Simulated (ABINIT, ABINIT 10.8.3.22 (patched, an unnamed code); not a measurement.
# Quasiparticle gap of K2LiAlH6 (Fm-3m) in ABINIT

How does a plane-wave GW calculation on K2LiAlH6 (Fm-3m) run from the first input to the gap?

Method: LDA and many-body steps on it, plane waves, in ABINIT 10.8.3.22 (patched build).

## Step 1: The starting structure

It takes space group Fm-3m (No. 225, cubic). Conventional cell: a = 7.761 Å, b = 7.761 Å, c = 7.761 Å, α = 90.00°, β = 90.00°, γ = 90.00°. Nearest to K lie 12 H at 2.75 Å. Nearest to Li lie 6 H at 2.11 Å. Nearest to Al lie 6 H at 1.77 Å. H has 1 Al at 1.77 Å and 1 Li at 2.11 Å and 4 H at 2.50 Å and 4 K at 2.75 Å nearest. Farther neighbours are not listed.

The cell and positions are those that the Materials Project relaxed with its own functionals (PBE, PBE+U or r2SCAN), kept fixed.

## Step 2: Ground state

This step: ABINIT 10.8.3.22 (patched build); DFT, LDA, plane waves, norm-conserving pseudopotentials.

The ground-state density comes first.

Input file run.abi:

```
acell 3*1.0 Angstrom
rprim 
  -0.000000000000 3.880349530400 3.880349530400
  3.880349530400 0.000000000000 3.880349530400
  3.880349530400 3.880349530400 0.000000000000
ntypat 4
znucl 19 3 13 1
natom 10
typat 1 1 2 3 4 4 4 4 4 4
xred 
  0.750000000000 0.750000000000 0.750000000000
  0.250000000000 0.250000000000 0.250000000000
  0.500000000000 0.500000000000 0.500000000000
  0.000000000000 -0.000000000000 -0.000000000000
  0.772107360000 0.227892640000 0.227892640000
  0.772107360000 0.227892640000 0.772107360000
  0.227892640000 0.772107360000 0.772107360000
  0.227892640000 0.772107360000 0.227892640000
  0.227892640000 0.227892640000 0.772107360000
  0.772107360000 0.772107360000 0.227892640000
pp_dirpath "pseudos"
pseudos "K.upf, Li.upf, Al.upf, H.upf"
ecut 33
ngkpt 6 6 6
nshiftk 1
shiftk 0 0 0
kptopt 1
chksymbreak 0
nband 24
occopt 1
tolvrs 1e-10
nstep 60
prtwf 0
optforces 0
optstress 0
indata_prefix "in"
outdata_prefix "out"
tmpdata_prefix "tmp"
```

Launch:

```console
> abinit run.abi > log
```

Numbers of over 12 decimals in the logs are rounded to 6 here.

Log:

```text
.Version 10.8.3.22 of ABINIT. v10.8.2 released Aug 2026.

 Symmetries : space group Fm -3 m (#225); Bravais cF (face-center cubic)
================================================================================
 Values of the parameters that define the memory need of the present run
     intxc =       0    ionmov =       0      iscf =       7    lmnmax =       6
     lnmax =       6     mgfft =      54  mpssoang =       3    mqgrid =    3001
     natom =      10  nloc_mem =       1    nspden =       1   nspinor =       1
    nsppol =       1      nsym =      48    n1xccc =    2501    ntypat =       4
    occopt =       1   xclevel =       1
-    mband =          24        mffmem =           1         mkmem =          16
       mpw =        7169          nfft =      157464          nkpt =          16
================================================================================
  Rough estimation (10% accuracy) of disk space for files :
================================================================================

--------------------------------------------------------------------------------
------------- Echo of variables that govern the present computation ------------
--------------------------------------------------------------------------------
 -outvars: echo values of preprocessed input variables --------
            acell      1.8897261259E+00  1.8897261259E+00  1.8897261259E+00 Bohr

      chksymbreak           0
             ecut      3.30000000E+01 Hartree
-          fftalg         112

              ixc       -1012
              kpt      0.00000000E+00  0.00000000E+00  0.00000000E+00
                       1.66666667E-01  0.00000000E+00  0.00000000E+00
                       3.33333333E-01  0.00000000E+00  0.00000000E+00
                       5.00000000E-01  0.00000000E+00  0.00000000E+00
                       1.66666667E-01  1.66666667E-01  0.00000000E+00
                       3.33333333E-01  1.66666667E-01  0.00000000E+00
                       5.00000000E-01  1.66666667E-01  0.00000000E+00
                      -3.33333333E-01  1.66666667E-01  0.00000000E+00
                      -1.66666667E-01  1.66666667E-01  0.00000000E+00
   [... 5 further rows ...]
                      -3.33333333E-01  3.33333333E-01  1.66666667E-01
                      -3.33333333E-01  5.00000000E-01  1.66666667E-01
         kptrlatt        6    0    0      0    6    0      0    0    6
          kptrlen      6.22208533E+01
P           mkmem          16
            natom          10
            nband          24
            ngfft          54      54      54
             nkpt          16
            nstep          60
             nsym          48
           ntypat           4
              occ      2.000000  2.000000  2.000000  2.000000  2.000000  2.000000
                       2.000000  2.000000  2.000000  2.000000  2.000000  2.000000
                       2.000000  2.000000  2.000000  0.000000  0.000000  0.000000
                       0.000000  0.000000  0.000000  0.000000  0.000000  0.000000
        optforces           0
        optstress           0
            prtwf           0
            rprim     -0.0000000000E+00  3.8803495304E+00  3.8803495304E+00
[...]
spgroup         225

           tolvrs      1.00000000E-10

             xred      7.5000000000E-01  7.5000000000E-01  7.5000000000E-01
[...]
znucl       19.00000    3.00000   13.00000    1.00000

================================================================================

 chkinp: Checking input parameters for consistency.

================================================================================
== DATASET  1 ==================================================================
-   mpi_nproc: 1, omp_nthreads: -1 (-1 if OMP is not activated)

--- !DatasetInfo
iteration_state: {dtset: 1, }
dimensions: {natom: 10, nkpt: 16, mband: 24, nsppol: 1, nspinor: 1, nspden: 1, mpw: 7169, }
cutoff_energies: {ecut:  33.0, pawecutdg:  -1.0, }
electrons: {nelect:   3.00000000E+01, charge:   0.00000000E+00, occopt:   1.00000000E+00, tsmear:   1.00000000E-02, }

 Real(R)+Recip(G) space primitive vectors, cartesian coordinates (Bohr,Bohr^-1):
 R(1)=  0.0000000  7.3327979  7.3327979  G(1)= -0.0681868  0.0681868  0.0681868
 R(2)=  7.3327979  0.0000000  7.3327979  G(2)=  0.0681868 -0.0681868  0.0681868
 R(3)=  7.3327979  7.3327979  0.0000000  G(3)=  0.0681868  0.0681868 -0.0681868
 Unit cell volume ucvol=  7.8856798E+02 bohr^3
 Angles (23,13,12)=  6.00000000E+01  6.00000000E+01  6.00000000E+01 degrees

 getcut: wavevector=  0.0000  0.0000  0.0000  ngfft=  54  54  54
         ecut(hartree)=     33.000   => boxcut(ratio)=   2.01435

--- Pseudopotential description ------------------------------------------------
- K Generated using ONCVPSP code by D. R. Hamann
- 19.00000   9.00000  180309                  znucl, zion, pspdat
12 -1012 2 -1 2170                            pspcod,pspxc,lmax,lloc,mmax
     nproj     2     2     2
  pspatm : epsatm=    8.21740868
         --- l  ekb(1:nproj) -->
[...]
pspatm: atomic psp has been read  and splines computed

- Li Generated using ONCVPSP code by D. R. Hamann
-  3.00000   3.00000  180309                  znucl, zion, pspdat
12 -1012 1 -1 1944                            pspcod,pspxc,lmax,lloc,mmax
     nproj     2     2     0
[...]
12 -1012 2 -1 1854                            pspcod,pspxc,lmax,lloc,mmax
     nproj     2     2     2
  pspatm : epsatm=    0.57439143
         --- l  ekb(1:nproj) -->
[...]
pspatm: atomic psp has been read  and splines computed

- H Generated using ONCVPSP code by D. R. Hamann
-  1.00000   1.00000  180309                  znucl, zion, pspdat
12 -1012 1 -1 1180                            pspcod,pspxc,lmax,lloc,mmax
     nproj     2     1     0
  pspatm : epsatm=    0.35439867
         --- l  ekb(1:nproj) -->
[...]
1   -0.275071
 pspatm: atomic psp has been read  and splines computed

   6.52492599E+02                                ecore*ucvol(ha*bohr**3)
--------------------------------------------------------------------------------

_setup2: Arith. and geom. avg. npw (full set) are    7141.634    7141.626

================================================================================

--- !BeginCycle
iteration_state: {dtset: 1, }
solver: {iscf: 7, nstep: 60, nline: 4, wfoptalg: 0, }
tolerances: {tolvrs: 1.00E-10, }

     iter   Etot(hartree)      deltaE(h)  residm     vres2
 ETOT  1  -72.799993934388    -7.280E+01 4.508E-02 4.330E+02
 ETOT  2  -72.885244662283    -8.525E-02 1.078E-02 6.674E+00
 ETOT  3  -72.885533958241    -2.893E-04 6.821E-03 1.319E+00
 ETOT  4  -72.885606689692    -7.273E-05 2.593E-03 3.814E-02
 ETOT  5  -72.885610186203    -3.497E-06 2.306E-03 4.760E-03
 ETOT  6  -72.885610495351    -3.091E-07 7.498E-04 1.971E-05
 ETOT  7  -72.885610497872    -2.521E-09 5.507E-04 5.313E-07
 ETOT  8  -72.885610497972    -1.000E-10 2.228E-04 2.384E-08
 ETOT  9  -72.885610497969     2.274E-12 1.266E-04 3.658E-10
 ETOT 10  -72.885610497972    -2.785E-12 1.086E-04 4.194E-12

 At SCF step   10       vres2   =  4.19E-12 < tolvrs=  1.00E-10 =>converged.

--- !ResultsGS
iteration_state: {dtset: 1, }
comment   : Summary of ground state results
lattice_vectors:
- [ -0.0000000,   7.3327979,   7.3327979, ]
- [  7.3327979,   0.0000000,   7.3327979, ]
- [  7.3327979,   7.3327979,   0.0000000, ]
lattice_lengths: [  10.37014,   10.37014,   10.37014, ]
lattice_angles: [ 60.000,  60.000,  60.000, ] # degrees, (23, 13, 12)
lattice_volume:   7.8856798E+02
convergence: {deltae: -2.785E-12, res2:  4.194E-12, residm:  1.086E-04, diffor:  0.000E+00, }
etotal    :  -7.28856105E+01
entropy   :   0.00000000E+00
fermie    :   8.08655080E-02
cartesian_stress_tensor: null
pressure_GPa: null
xred      :
- [  7.5000E-01,   7.5000E-01,   7.5000E-01,  K]
- [  2.5000E-01,   2.5000E-01,   2.5000E-01,  K]
- [  5.0000E-01,   5.0000E-01,   5.0000E-01, Li]
- [  0.0000E+00,   0.0000E+00,   0.0000E+00, Al]
- [  7.7211E-01,   2.2789E-01,   2.2789E-01,  H]
- [  7.7211E-01,   2.2789E-01,   7.7211E-01,  H]
- [  2.2789E-01,   7.7211E-01,   7.7211E-01,  H]
- [  2.2789E-01,   7.7211E-01,   2.2789E-01,  H]
- [  2.2789E-01,   2.2789E-01,   7.7211E-01,  H]
- [  7.7211E-01,   7.7211E-01,   2.2789E-01,  H]
cartesian_forces: null
force_length_stats: {min: null, max: null, mean: null, }

 Integrated electronic density in atomic spheres:
 ------------------------------------------------
 Atom  Sphere_radius  Integrated_density
[...]
================================================================================

 ----iterations are completed or convergence reached----

 Mean square residual over all n,k,spin=   93.285E-08; max=  10.865E-05
 reduced coordinates (array xred) for   10 atoms
[...]
0.772107360000      0.227892640000      0.772107360000
       0.227892640000      0.772107360000      0.772107360000
       0.227892640000      0.772107360000      0.227892640000
       0.227892640000      0.227892640000      0.772107360000
       0.772107360000      0.772107360000      0.227892640000
 rms dE/dt=  0.0000E+00; max dE/dt=  0.0000E+00; dE/dt below (all hartree)
    1       0.000000000000      0.000000000000      0.000000000000
    2       0.000000000000      0.000000000000      0.000000000000
    3       0.000000000000      0.000000000000      0.000000000000
    4       0.000000000000      0.000000000000      0.000000000000
    5       0.000000000000      0.000000000000      0.000000000000
    6       0.000000000000      0.000000000000      0.000000000000
    7       0.000000000000      0.000000000000      0.000000000000
    8       0.000000000000      0.000000000000      0.000000000000
    9       0.000000000000      0.000000000000      0.000000000000
   10       0.000000000000      0.000000000000      0.000000000000

 cartesian coordinates (angstrom) at end:
[...]
6      3.880350     5.992093     3.880350
    7      5.992093     3.880350     3.880350
    8      3.880350     1.768606     3.880350
    9      3.880350     3.880350     1.768606
   10      3.880350     3.880350     5.992093
 length scales=  1.889726125908  1.889726125908  1.889726125908 bohr
              =  1.000000000000  1.000000000000  1.000000000000 angstroms
 prteigrs : about to open file out_EIG
 Fermi (or HOMO) energy (hartree) =   0.08087   Average Vxc (hartree)=  -0.32890
 Eigenvalues (hartree) for nkpt=  16  k points:
 kpt#   1, nband= 24, wtk=  0.00463, kpt=  0.0000  0.0000  0.0000 (reduced coord)
  -1.54991   -0.97939   -0.97726   -0.38517   -0.38517   -0.38517   -0.37803   -0.37803
  -0.37803   -0.17227   -0.02700   -0.02700   -0.02700    0.05986    0.05986    0.16004
   0.26981    0.26981    0.26981    0.29146    0.29146    0.29146    0.37182    0.37190
 prteigrs : prtvol=0 or 1, do not print more k-points.

--- !EnergyTerms
iteration_state     : {dtset: 1, }
comment             : Components of total free energy in Hartree
kinetic             :  2.98856632056693E+01
hartree             :  1.54514037909916E+01
xc                  : -1.72556833283564E+01
Ewald energy        : -4.68009252433050E+01
psp_core            :  8.27439883161490E-01
local_psp           : -5.89489067032401E+01
non_local_psp       :  3.95539789710716E+00
total_energy        : -7.28856104979721E+01
total_energy_eV     : -1.98331849903445E+03
band_energy         : -1.18961083791517E+01

== END DATASET(S) ==============================================================
================================================================================

 -outvars: echo values of variables after computation  --------
           etotal     -7.2885610498E+01
            nband          24
             nkpt          16
          spgroup         225
 [... the other variables as echoed above ...]

 Calculation completed.
```

It took 1.8 min on 1 MPI rank of Arm Neoverse V1, shared host; peak memory 0.13 GiB.

Numbers from this step:

```
total energy               : -1983.3185 eV
gap                        : 2.154 eV
k of the valence top       : 0.5, 0.5, 0
k of the conduction bottom : 0, 0, 0
least direct gap           : 2.726 eV
```

The gap is indirect, with the least direct gap 0.57 eV higher.

(Continued in part 2 of 3.)

[Paths, hosts, dates, memory and timing lines, banners, echoed tables and standing remarks are left out of the program output.]

[Logs are printed without paths, hosts, clocks, repeated set-up lines and the standing remarks that a program may print on its own settings, such as how far it seeks lower states.]

[Runs of the session that timed out or met a known fault of the program may be left out.]

[Hosts, paths, dates, database ids (printed as entryN), source tags and the programs' standing remarks are cut or masked in the printed files.]

[G0W0 gaps are taken among the corrected bands and points alone; a level outside them can change the order at an edge.]

[Where the unnamed code stands beside ABINIT at settings called matched, ABINIT's density can come from a denser mesh and the files from another edition; pairs whose starting gaps differed by over 0.03 eV were left out, so agreement reads better than it is.]
